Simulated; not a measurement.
# Bands by layer and vacuum level of monolayer GeS, strain +5 %, part 2 of 3

How far below the vacuum do the levels of monolayer GeS, strain +5 % lie, and where along the normal do they sit?

DFT, PBEsol, plane-wave PAW, scalar-relativistic; PAW set soft_1.

So far, gap on the k-mesh (eV): step 2 (the crystal that the slab is cut from) 1.05.

## 4. Layer-resolved bands, DOS and potential

The main run: bands along the zone's path, the projected DOS and the planar potential.

File input.yaml:

```yaml
crystal:
  lattice:
    - [3.8283, 0.0, 0.0]
    - [0.0, 4.51395, 0.0]
    - [0.0, 0.0, 17.6810398]
  atoms:
    - { symbol: Ge, position: [0.75, 0.6347319805, 0.5698028906] }
    - { symbol: S, position: [0.25, 0.9906680195, 0.5592829546] }
    - { symbol: S, position: [0.75, 0.4906680195, 0.4407170454] }
    - { symbol: Ge, position: [0.25, 0.1347319805, 0.4301971094] }
kpoints:
  mp_grid: { grid: [8, 6, 1] }
scf:
  occupations: { method: fermi_dirac, width: 0.02 }
  n_extra_bands: 8
hamiltonian:
  xc: pbesol
  pseudopotentials: { kind: paw, paw: { folder: soft_1 }, xc_functional: pbe }
output:
  forces: true
  write_potential: true
  volumetric_format: []
  dos:
    projected: true
    de: 0.05
    e_range: [-30, 12]
    method: { smearing: { sigma: 0.12, scheme: gaussian } }
  eigenstates:
    kpoints:
      - [0.5, 0.0, 0.0]
      - [0.45833333, 0.0, 0.0]
      - [0.41666667, 0.0, 0.0]
      - [0.375, 0.0, 0.0]
      - [0.33333333, 0.0, 0.0]
      - [0.29166667, 0.0, 0.0]
      # [... 40 more points ...]
      - [0.5, 0.08333333, 0.0]
      - [0.5, 0.04166667, 0.0]
    e_range: [-8.0, 6.0]
    unfold:
      supercell_matrix: [[1, 0, 0], [0, 1, 0], [0, 0, 1]]
      layers:
        axis: 3
        edges: [0.203966, 0.432827, 0.466065, 0.533935, 0.567173, 0.796034]
```

Launch:

```bash
> dft run input.yaml --threads 4 --pin off --max-ram 11264MiB --backend cpu --events-out ev --progress --plain --runs-dir out
```

Numbers of over 12 decimals in the logs are rounded to 6 here.

Output:

```text
[...]
Crystal: 4 atoms, lattice volume = 305.542 Å³
Basis set: ecut = 420 eV, 5989 PW (Γ), exchange–correlation on 54×64×240 points (8 copies of the dense FFT grid, shifted against one another)
Bands: 28, of which v1, the nominal top of the filled ones, is band 20 counted from 1 (19 counted from 0)
Symmetry: 4 space group operations
[...]
k-points: 20 of 48 (time reversal used)
[...]
SCF iter   1: F=—  HF=-10277.967810 eV  |F-HF|=—  |Δ(HF+E_count)|=         —  Δρ=1.89e-2  dr2=1.73e0  ethr=3.10e-3  ⟨swp⟩=9.2  Hψ=3309  notcnv=0
[...]
SCF iter   8: F=-10277.509964 eV  HF=-10277.509964 eV  |F-HF|=2.51e-8  |Δ(HF+E_count)|=   2.43e-7  Δρ=3.45e-6  dr2=4.33e-8  ethr=2.50e-10  ⟨swp⟩=19.9  Hψ=5042  notcnv=0
SCF 1 converged in 8 iterations: F = -10277.509964 eV  dr2 = 4.33e-8
[...]
SCF converged after 8 iterations
Free energy (F): -10277.509964 eV
[...]
Internal energy: -10277.509964 eV  (E = F + TS)
E sigma→0 (E₀):  -10277.509964 eV
Fermi energy:    -1.040190 eV
[...]
--- Forces (eV/Å), atoms counted from 1 ---
  atom   1  Ge    -0.00000000     0.00978031     0.01509908
  atom   2  S      0.00000000    -0.00977285     0.01270543
  atom   3  S      0.00000000    -0.00977285    -0.01270543
  atom   4  Ge    -0.00000000     0.00978031    -0.01509908
  max |Σ_I F_I| component: 1.49e-5 eV/Å
--- Band table (eV; the first three rows and the last of 20) ---
  k-point 0: bands = [... 16 lower, -5.0085, -3.5350, -3.0607, -1.9253, 0.3368, 0.5293, 1.1238, 2.0551, ... 4 higher]
  k-point 1: bands = [... 16 lower, -4.7566, -3.5777, -2.6855, -2.2463, 0.5086, 0.6069, 0.7739, 1.7844, ... 4 higher]
  k-point 2: bands = [... 16 lower, -4.1008, -3.7617, -2.8094, -2.1499, -0.1419, 0.6022, 1.3501, 1.4842, ... 4 higher]
  k-point 19: bands = [... 16 lower, -5.2991, -5.2991, -2.8497, -2.8497, 1.7749, 1.7749, 2.5616, 2.5616, ... 4 higher]
```

The job ended after 6.6 s (4 threads of Intel Xeon 6975P-C (Granite Rapids), shared host; peak memory 0.7 GiB).

Numbers from this step:

```yaml
free_energy: -10277.5100 eV
gap_on_the_k_mesh: 1.783 eV
ionisation_potential_upper_face: 5.263 eV
upper_vacuum_level_less_the_lowest_empty_level_kohn_sham_affinity: 3.520 eV
ionisation_potential_lower_face: 5.263 eV
gap_on_the_path: 1.743 eV
```

A(k,E), total over k along the path and E. Zero: valence-band maximum.

Ten even steps from '_' (0.0 eV⁻¹) to '@' (4.6 eV⁻¹), each cell a mean:
```
++::--..____..----::____..==**##%%##****++--::--++****@@**++
..++--==**==::....::----==******==....****++++**==..__--==..
**--++==::++==----::::==--..______::++..________::++..__::**
::==--::++====++++%%##==----....--==______________::++::....
++==----..__..::::....--::::++**==__________________..++****
________________________..::________________________________
____________________________________________________________
____________________________________________________________
________::--------::....::..____..__________________________
..::====::..______::++++::::++******==::............::::::..
**++--::::----------....::--::..____::++**********++++==++**
..........::----------::::..______________________________..
**++==--::::..______..::++##@@%%++++--________________::++**
....----::..______..--++++**++**++::--**::________--**++::..
**==::..::==++******++==--..____--::____==++::==**==....==**
..::++****++::::::--::____________==--____::**==::==**++::..
__________..::::..__________________--**********++--..______
______________..________________________..__________________
__________::--::--::________________________________________
________::..______..::______________________________________
______::..____________::..__________________________________
____::..________________::::________________________________
```
Columns: k along the path (Å⁻¹) from 0 to 3.03 (not evenly spaced); rows upwards: E (eV) from -6.82 to 4.25.

A(k,E), top over k along the path and E. Zero: valence-band maximum.

Ten even steps from '0' (0.00 eV⁻¹) to '9' (1.32 eV⁻¹), each cell a mean:
```
523000122100136887765323566966
154443200123466641155556400241
534414333224310001410000240025
243254445773321124000000014111
532210122113225640000000000455
000000000000110000000000000000
000000000000000000000000000000
000000000000000000000000000000
000023333311110000000000000000
124431000255223455421111122221
653223333211331000256777665556
000011232222110000000000000000
443221000001357755300000000245
112210000023355542352000025411
432112344434310022004424541134
113454212330000003200253124421
000001221000000000244444420000
000000010000000000000000000000
000002323200000000000000000000
000021000120000000000000000000
000210000002100000000000000000
002000000000210000000000000000
```
Columns: k along the path (Å⁻¹) from 0 to 3.03 (not evenly spaced); rows upwards: E (eV) from -6.82 to 4.25.

A(k,E), middle over k along the path and E. Zero: valence-band maximum.

Values in eV⁻¹, 12 rows by 16 columns, each cell a mean:
```
0.22 0.18 0.31 0.26 0.24 0.22 0.20 0.42 0.50 0.31 0.60 0.51 0.54 0.36 0.41 0.28
0.31 0.40 0.38 0.42 0.36 0.38 0.30 0.11 0.06 0.36 0.15 0.04 0.07 0.42 0.14 0.26
0.29 0.21 0.14 0.16 0.22 0.21 0.23 0.23 0.27 0.08 0.01 0.01 0.01 0.03 0.33 0.33
0.02 0.02 0.02 0.02 0.02 0.02 0.03 0.03 0.02 0.01 0.01 0.01 0.01 0.01 0.02 0.02
0.02 0.05 0.17 0.21 0.21 0.12 0.13 0.12 0.08 0.05 0.02 0.02 0.02 0.02 0.02 0.02
0.38 0.34 0.18 0.13 0.13 0.24 0.27 0.36 0.38 0.29 0.30 0.33 0.33 0.31 0.32 0.37
0.39 0.21 0.15 0.14 0.14 0.16 0.30 0.45 0.35 0.23 0.06 0.03 0.03 0.04 0.09 0.38
0.33 0.32 0.30 0.29 0.35 0.50 0.60 0.53 0.62 0.38 0.43 0.17 0.11 0.37 0.44 0.33
0.39 0.52 0.52 0.49 0.42 0.28 0.09 0.02 0.04 0.37 0.22 0.50 0.67 0.52 0.53 0.41
0.02 0.02 0.04 0.11 0.11 0.02 0.01 0.01 0.01 0.03 0.26 0.23 0.13 0.07 0.03 0.02
0.01 0.01 0.11 0.08 0.08 0.13 0.02 0.01 0.00 0.01 0.01 0.01 0.01 0.01 0.01 0.01
0.00 0.10 0.03 0.01 0.01 0.03 0.15 0.05 0.00 0.00 0.00 0.00 0.00 0.00 0.00 0.00
```
Columns: k along the path (Å⁻¹) from 0 to 3.03 (not evenly spaced); rows upwards: E (eV) from -6.82 to 4.25.

Peaks of A(k,E) at the labelled points: for each region the eleven nearest the zero at most, each over 6 % of that point's highest, and the highest may be left out; weight and spread sum the levels within three half widths or 0.3 eV, so near peaks share levels. Peaks of the spectral function, the first 40 of 75 rows:

| point | weight on | E (eV) | A (1/eV) | weight near the peak | rms spread of levels (eV) |
| --- | --- | --- | --- | --- | --- |
| X | total | -3.19 | 6.405 | 2 | 0 |
| X | total | -2.09 | 6.452 | 2 | 0 |
| X | total | -0.91 | 6.398 | 2 | 0 |
| X | total | 2.11 | 6.459 | 2 | 0 |
| X | total | 3.05 | 6.484 | 2 | 0 |
| X | total | 4.21 | 6.42 | 2 | 0 |
| X | top | -3.19 | 1.298 | 0.405 | 0 |
| X | top | -2.09 | 1.414 | 0.437 | 0 |
| X | top | -0.91 | 1.852 | 0.58 | 0 |
| X | top | 2.11 | 1.719 | 0.532 | 0 |
| X | top | 3.05 | 1.67 | 0.514 | 0 |
| X | top | 4.21 | 1.973 | 0.616 | 0 |
| X | middle | -3.19 | 1.851 | 0.579 | 0 |
| X | middle | -2.09 | 1.591 | 0.493 | 0 |
| X | middle | -0.91 | 1.26 | 0.393 | 0 |
| X | middle | 2.11 | 1.039 | 0.322 | 0 |
| X | middle | 3.05 | 1 | 0.309 | 0 |
| X | middle | 4.21 | 0.85 | 0.264 | 0 |
| Γ | total | -4.89 | 3.244 | 1 | 0 |
| Γ | total | -3.87 | 3.323 | 1 | 0 |
| Γ | total | -3.11 | 5.553 | 2 | 0.04 |
| Γ | total | -1.61 | 3.366 | 1 | 0 |
| Γ | total | -1.13 | 3.376 | 1 | 0 |
| Γ | total | 0.01 | 3.243 | 1 | 0 |
| Γ | total | 2.27 | 3.963 | 2 | 0.096 |
| Γ | total | 2.45 | 4.013 | 2 | 0.096 |
| Γ | total | 3.05 | 3.388 | 1 | 0 |
| Γ | total | 3.99 | 3.328 | 1 | 0 |
| Γ | top | -4.89 | 0.935 | 0.289 | 0 |
| Γ | top | -3.87 | 0.989 | 0.302 | 0 |
| Γ | top | -3.13 | 1.009 | 0.359 | 0.04 |
| Γ | top | -1.61 | 0.759 | 0.224 | 0 |
| Γ | top | -1.13 | 0.884 | 0.263 | 0 |
| Γ | top | 0.01 | 1.107 | 0.343 | 0 |
| Γ | top | 2.27 | 1.19 | 0.522 | 0.093 |
| Γ | top | 2.45 | 0.894 | 0.522 | 0.093 |
| Γ | top | 3.05 | 0.83 | 0.245 | 0 |
| Γ | top | 3.99 | 0.692 | 0.205 | 0 |
| Γ | middle | -4.89 | 0.484 | 0.147 | 0 |
| Γ | middle | -3.87 | 0.847 | 0.257 | 0 |

The DOS has structure finer than the step of the table below, so its rows give means over 1 eV, whole bins alone (the curve runs from -26.0 to 5.41 eV). Peaks (eV: height): total -24.1: 78.6; S 3p -3.5: 3.93, -3.0: 2.49, -2.3: 3.60, -0.9: 2.95; Ge 4p 2.6: 4.11, 3.7: 3.60, 4.2: 2.32, 4.9: 3.23; Ge 4s -7.7: 3.53, -0.9: 1.01; S 3s -13.3: 1.10, -12.1: 3.21, 2.6: 0.473.

DOS against E, zero at the valence-band maximum; means over each step; values in states/eV/cell:

| E (eV) | total | S 3p | Ge 4p | Ge 4s | S 3s | Ge 3d |
| --- | --- | --- | --- | --- | --- | --- |
| -25 | 0 | 0 | 0 | 0 | 0 | 0 |
| -24 | 20.0 | 0.0140 | 0.00111 | 8.1e-5 | 0.00639 | 20.0 |
| -23 | 0 | 0 | 0 | 0 | 0 | 0 |
| -22 | 0 | 0 | 0 | 0 | 0 | 0 |
| -21 | 0 | 0 | 0 | 0 | 0 | 0 |
| -20 | 0 | 0 | 0 | 0 | 0 | 0 |
| -19 | 0 | 0 | 0 | 0 | 0 | 0 |
| -18 | 0 | 0 | 0 | 0 | 0 | 0 |
| -17 | 0 | 0 | 0 | 0 | 0 | 0 |
| -16 | 0 | 0 | 0 | 0 | 0 | 0 |
| -15 | 0 | 0 | 0 | 0 | 0 | 0 |
| -14 | 0.295 | 0.00580 | 0.0338 | 0.0757 | 0.179 | 8.4e-5 |
| -13 | 1.55 | 0.0357 | 0.249 | 0.250 | 1.01 | 0.00171 |
| -12 | 2.15 | 0.0188 | 0.317 | 0.119 | 1.69 | 0.00484 |
| -11 | 0 | 0 | 0 | 0 | 0 | 0 |
| -10 | 0 | 0 | 0 | 0 | 0 | 0 |
| -9 | 0 | 0 | 0 | 0 | 0 | 0 |
| -8 | 1.89 | 0.531 | 0.0511 | 1.22 | 0.0826 | 5.8e-4 |
| -7 | 1.38 | 0.387 | 0.0586 | 0.748 | 0.176 | 7.0e-4 |
| -6 | 0.568 | 0.151 | 0.0225 | 0.274 | 0.119 | 2.9e-4 |
| -5 | 0.171 | 0.0427 | 0.00845 | 0.0761 | 0.0431 | 0 |
| -4 | 2.07 | 1.26 | 0.662 | 0.0942 | 0.0285 | 0.00204 |
| -3 | 3.03 | 1.98 | 0.850 | 0.110 | 0.0451 | 0.00333 |
| -2 | 2.88 | 2.20 | 0.545 | 0.0551 | 0.0433 | 0.00327 |
| -1 | 2.89 | 1.56 | 0.767 | 0.505 | 0.0211 | 0.00101 |
| 0 | 1.12 | 0.649 | 0.255 | 0.186 | 0.0122 | 6.1e-4 |
| 1 | 1.6e-4 | 0 | 1.3e-4 | 0 | 2.3e-5 | 0 |
| 2 | 1.41 | 0.198 | 0.956 | 0.0298 | 0.133 | 3.1e-4 |
| 3 | 3.43 | 0.659 | 2.20 | 0.0875 | 0.190 | 7.6e-4 |
| 4 | 3.77 | 0.897 | 2.37 | 0.0544 | 0.0987 | 9.6e-4 |

Sums over each group's atoms; a table of it gives point samples, which can step over narrow peaks. Table of DOS of the group by E, zero at the valence-band maximum; 7 of 10 lines; values in states/eV:

| E (eV) | layer 1: S 3p | layer 2: S 3p | layer 1: Ge 4p | layer 2: Ge 4p | layer 1: Ge 4s | layer 2: Ge 4s | layer 1: S 3s |
| --- | --- | --- | --- | --- | --- | --- | --- |
| -25 | 0 | 0 | 0 | 0 | 0 | 0 | 0 |
| -24 | 0.0157 | 0.0157 | 0.00125 | 0.00125 | 8.9e-5 | 8.9e-5 | 0.00696 |
| -23 | 0 | 0 | 0 | 0 | 0 | 0 | 0 |
| -22 | 0 | 0 | 0 | 0 | 0 | 0 | 0 |
| -21 | 0 | 0 | 0 | 0 | 0 | 0 | 0 |
| -20 | 0 | 0 | 0 | 0 | 0 | 0 | 0 |
| -19 | 0 | 0 | 0 | 0 | 0 | 0 | 0 |
| -18 | 0 | 0 | 0 | 0 | 0 | 0 | 0 |
| -17 | 0 | 0 | 0 | 0 | 0 | 0 | 0 |
| -16 | 0 | 0 | 0 | 0 | 0 | 0 | 0 |
| -15 | 0 | 0 | 0 | 0 | 0 | 0 | 0 |
| -14 | 1.7e-4 | 1.7e-4 | 9.9e-4 | 9.9e-4 | 0.00309 | 0.00309 | 0.00672 |
| -13 | 0.0179 | 0.0179 | 0.122 | 0.122 | 0.119 | 0.119 | 0.470 |
| -12 | 0.00813 | 0.00813 | 0.212 | 0.212 | 0.0522 | 0.0522 | 1.18 |
| -11 | 0 | 0 | 0 | 0 | 0 | 0 | 0 |
| -10 | 0 | 0 | 0 | 0 | 0 | 0 | 0 |
| -9 | 0 | 0 | 0 | 0 | 0 | 0 | 0 |
| -8 | 0.220 | 0.220 | 0.0119 | 0.0119 | 0.523 | 0.523 | 0.0134 |
| -7 | 0.174 | 0.174 | 0.0188 | 0.0188 | 0.331 | 0.331 | 0.0865 |
| -6 | 0.0556 | 0.0556 | 0.00407 | 0.00407 | 0.108 | 0.108 | 0.0467 |
| -5 | 0.0214 | 0.0214 | 0.00232 | 0.00232 | 0.0461 | 0.0461 | 0.0278 |
| -4 | 0.795 | 0.795 | 0.432 | 0.432 | 0.0631 | 0.0631 | 0.0206 |
| -3 | 1.05 | 1.05 | 0.446 | 0.446 | 0.0666 | 0.0666 | 0.0300 |
| -2 | 1.27 | 1.27 | 0.270 | 0.270 | 0.0188 | 0.0188 | 0.0231 |
| -1 | 1.08 | 1.08 | 0.557 | 0.557 | 0.361 | 0.361 | 0.0111 |
| 0 | 0.142 | 0.142 | 0.0407 | 0.0407 | 0.0341 | 0.0341 | 0.00271 |
| 1 | 0 | 0 | 0 | 0 | 0 | 0 | 0 |
| 2 | 0.0734 | 0.0734 | 0.319 | 0.319 | 0.00868 | 0.00868 | 0.0550 |
| 3 | 0.278 | 0.278 | 0.802 | 0.802 | 0.0353 | 0.0353 | 0.0459 |
| 4 | 0.400 | 0.400 | 0.994 | 0.994 | 0.0306 | 0.0306 | 0.0484 |
| 5 | 0.509 | 0.509 | 1.03 | 1.03 | 0.0293 | 0.0293 | 0.0457 |

Simulated valence spectra by photon energy, shown to 13 eV, since a deeper line would dwarf them at some energies; the 100 % can be that line's tail at the edge; this run's widths, added to any smearing of the DOS itself: Gaussian 0.35 eV, Lorentzian 0.05 eV plus 0.03 an eV of depth. Table of intensity by binding energy, zero at the valence-band maximum; values in % of the maximum within 13 eV:

| binding energy (eV) | 21.2 eV | 60 eV | 150 eV | 1486.7 eV | 9251.7 eV |
| --- | --- | --- | --- | --- | --- |
| -1.0 | 0.720 | 0.951 | 1.54 | 0.791 | 0.401 |
| -0.5 | 1.44 | 1.71 | 2.32 | 1.27 | 0.737 |
| 0.0 | 16.0 | 17.1 | 17.7 | 10.7 | 7.60 |
| 0.5 | 80.6 | 82.5 | 83.2 | 56.5 | 42.7 |
| 1.0 | 76.2 | 76.1 | 77.1 | 53.6 | 40.4 |
| 1.5 | 22.8 | 22.7 | 24.0 | 10.7 | 4.52 |
| 2.0 | 83.0 | 81.5 | 84.4 | 33.7 | 9.54 |
| 2.5 | 78.2 | 74.9 | 77.7 | 35.6 | 12.9 |
| 3.0 | 75.2 | 69.3 | 72.4 | 36.4 | 14.2 |
| 3.5 | 91.3 | 82.1 | 86.1 | 44.3 | 17.4 |
| 4.0 | 52.7 | 47.0 | 49.6 | 27.5 | 11.9 |
| 4.5 | 15.2 | 14.5 | 15.8 | 9.43 | 4.86 |
| 5.0 | 3.97 | 8.84 | 8.66 | 8.43 | 8.19 |
| 5.5 | 5.03 | 14.5 | 13.1 | 14.7 | 15.7 |
| 6.0 | 5.42 | 16.9 | 15.2 | 17.6 | 19.6 |
| 6.5 | 8.43 | 24.8 | 21.9 | 26.0 | 29.8 |
| 7.0 | 12.5 | 36.0 | 31.5 | 38.8 | 46.8 |
| 7.5 | 22.7 | 61.7 | 53.8 | 69.7 | 89.2 |
| 8.0 | 14.4 | 39.5 | 35.2 | 45.7 | 59.9 |
| 8.5 | 2.41 | 7.26 | 7.76 | 8.35 | 9.80 |
| 9.0 | 0.883 | 3.45 | 4.59 | 3.97 | 3.78 |
| 9.5 | 0.511 | 2.85 | 4.15 | 3.28 | 2.62 |
| 10.0 | 0.349 | 3.07 | 4.39 | 3.48 | 2.50 |
| 10.5 | 0.260 | 4.08 | 5.25 | 4.49 | 3.13 |
| 11.0 | 0.204 | 7.03 | 7.52 | 7.43 | 5.29 |
| 11.5 | - | 20.6 | 17.5 | 20.9 | 15.5 |
| 12.0 | - | 83.7 | 63.1 | 83.4 | 63.4 |
| 12.5 | - | 85.7 | 64.9 | 86.8 | 68.0 |

Maxima picked by a test of local sharpness, so broad peaks and shoulders can be missing; peaks within 0.45 eV of a curve's cut are left out. Valence peaks, by row:

| photon energy (eV) | binding energy (eV) | height (% of the maximum within 13 eV) | main shell | its share (%) |
| --- | --- | --- | --- | --- |
| 21.2 | 7.665 | 24.72 | S 3p | 92.42 |
| 21.2 | 3.415 | 95.05 | S 3p | 76.06 |
| 21.2 | 2.265 | 100 | S 3p | 83.47 |
| 21.2 | 0.7649 | 94 | S 3p | 74.87 |
| 60 | 24.06 | 508.8 | Ge 3d | 99.87 |
| 60 | 12.21 | 100 | S 3s | 94.24 |
| 60 | 7.665 | 67.37 | Ge 4s | 50.55 |
| 60 | 3.415 | 85.46 | S 3p | 90.69 |
| 60 | 2.265 | 96.65 | S 3p | 92.59 |
| 60 | 0.7649 | 94.87 | S 3p | 79.53 |
| 150 | 24.06 | 2730 | Ge 3d | 99.98 |
| 150 | 12.21 | 74.93 | S 3s | 87.39 |
| 150 | 7.665 | 58.75 | Ge 4s | 43.92 |
| 150 | 3.415 | 89.59 | S 3p | 87.7 |
| 150 | 2.265 | 100 | S 3p | 90.72 |
| 150 | 0.7649 | 95.72 | S 3p | 79.9 |
| 1487 | 24.06 | 919.3 | Ge 3d | 99.95 |
| 1487 | 12.21 | 100 | S 3s | 86.95 |
| 1487 | 7.665 | 76.95 | Ge 4s | 78.92 |
| 1487 | 3.415 | 45.57 | S 3p | 45.65 |
| 1487 | 2.265 | 43.29 | S 3p | 55.49 |
| 1487 | 0.7649 | 66.56 | Ge 4s | 40.77 |
| 9252 | 24.06 | 40.32 | Ge 3d | 99.32 |
| 9252 | 12.26 | 77.03 | S 3s | 84.92 |
| 9252 | 7.665 | 100 | Ge 4s | 93.13 |
| 9252 | 3.465 | 17.61 | Ge 4s | 47.18 |
| 9252 | 2.315 | 14.55 | Ge 4s | 41.03 |
| 9252 | 0.7649 | 50.61 | Ge 4s | 82.23 |

From the valence-band maximum. The planar mean, electrostatic potential by z:

| z (Å) | planar mean, electrostatic potential (eV) |
| --- | --- |
| 0 | 5.26 |
| 1 | 5.26 |
| 2 | 5.26 |
| 3 | 5.26 |
| 4 | 5.26 |
| 5 | 5.24 |
| 6 | 4.91 |
| 7 | -0.864 |
| 8 | -6.59 |
| 9 | 1.45 |
| 10 | -7.27 |
| 11 | 2.60 |
| 12 | 5.12 |
| 13 | 5.26 |
| 14 | 5.26 |
| 15 | 5.26 |
| 16 | 5.26 |
| 17 | 5.26 |

[end of part 2 of 3]

[Logs are printed without paths, hosts, clocks, repeated set-up lines and the standing remarks that a program may print on its own settings, such as how far it seeks lower states.]

[Hosts, paths, dates, database ids (printed as entryN), source tags and the programs' standing remarks are cut or masked in the printed files.]

[Maps of the electrostatic potential energy from the program leave out the sawtooth potential of an applied field or a dipole correction, so their vacuum need not be flat; work functions include it.]
